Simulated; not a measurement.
## Ti (P6_3/mmc, 2 atoms in the cell): optical mode 1 E2g against strain, fitted and tested on a withheld row

System: Ti (P6_3/mmc, 2 atoms in the cell), 2 Ti in the cell. From the study “Ti (P6_3/mmc, 2 atoms in the cell): modes against biaxial strain in the (0001) plane, that of a and b”.

Method: DFT LDA, scalar-relativistic, plane waves, PAW; PAW set soft_1. Settings shared by all rows: cutoff 420 eV. These are harmonic frequencies at zero temperature: anharmonic shifts, linewidths and thermal expansion are left out. The PAW files were made for PBE; the program adapts parts of them to the functional of the run, but their partial waves stay those of PBE, an approximation that was not tested in this session. Only the zone centre was solved, so an instability at another wavevector cannot show here.

Optical modes are counted from below at rest and tracked from member to member by their patterns, and modes that stay within 0.3 cm⁻¹ of each other stand once; labels, where given, are those at rest; the edges not held and the atoms are relaxed in each cell; all runs use 18×18×12 k points and Methfessel-Paxton smearing of 0.2 eV.

The table, with one value held back:

```tsv
strain (%)	optical mode 1 E2g (cm⁻¹)
-4	?
-3	99.57
-2	105.01
-1	109.97
0	114.11
1	117.63
2	120.70
3	123.37
4	125.77
```

**Question.** Fit the rows given and predict the optical mode 1 E2g at strain = -4 %.

**Law.** A mode that keeps its pattern shifts smoothly with strain, linearly at first; a cubic holds the slope and its change. In symbols, ω = c0 + c1 x + c2 x² + c3 x³, x in %, with optical mode 1 E2g in cm⁻¹.

**Fit.** Least squares on 8 rows gives c0 = 114.071, c1 = 3.8416, c2 = -0.29002 and c3 = 0.014975.

```tsv
strain (%)	computed	fit	computed − fit
-3	99.57	99.532	0.038
-2	105.01	105.108	-0.098
-1	109.97	109.924	0.046
0	114.11	114.071	0.039
1	117.63	117.638	-0.008
2	120.70	120.714	-0.014
3	123.37	123.390	-0.020
4	125.77	125.755	0.015
```

At zero strain the mode shifts by 3.84 cm⁻¹, or 3.37 %, for each percent of strain.

**Prediction.** At strain = -4 % the law predicts 93.106 cm⁻¹. The computed value is 94.00 cm⁻¹, 0.894 above the prediction (1.0 % of it). The row lies beyond the fitted rows, so this is an extrapolation. The miss is 20 times the rms residual of the fit, 0.044.

So the prediction fails: the law follows the fitted rows but not this one.

Wall times in the study that this comes from, which may hold more runs than are used here (LDA, Ti, 2 atoms, cutoff 420 eV), all on 4 threads of Intel Xeon at 2.50GHz (Skylake/Cascade Lake), shared host:

| run | k-mesh | runs | wall time |
| --- | --- | --- | --- |
| cell relaxation | 9×9×4 | 1 | 6.7 s |
| cell relaxation | 18×18×10 | 1 | 19 s |
| cell relaxation | 18×18×12 | 9 | 15 to 21 s each |
| DFPT phonons | 18×18×12 | 9 | 52 to 63 s each |

[Logs are printed without paths, hosts, clocks, repeated set-up lines and the standing remarks that a program may print on its own settings, such as how far it seeks lower states.]

[Hosts, paths, dates, database ids (printed as entryN), source tags and the programs' standing remarks are cut or masked in the printed files.]
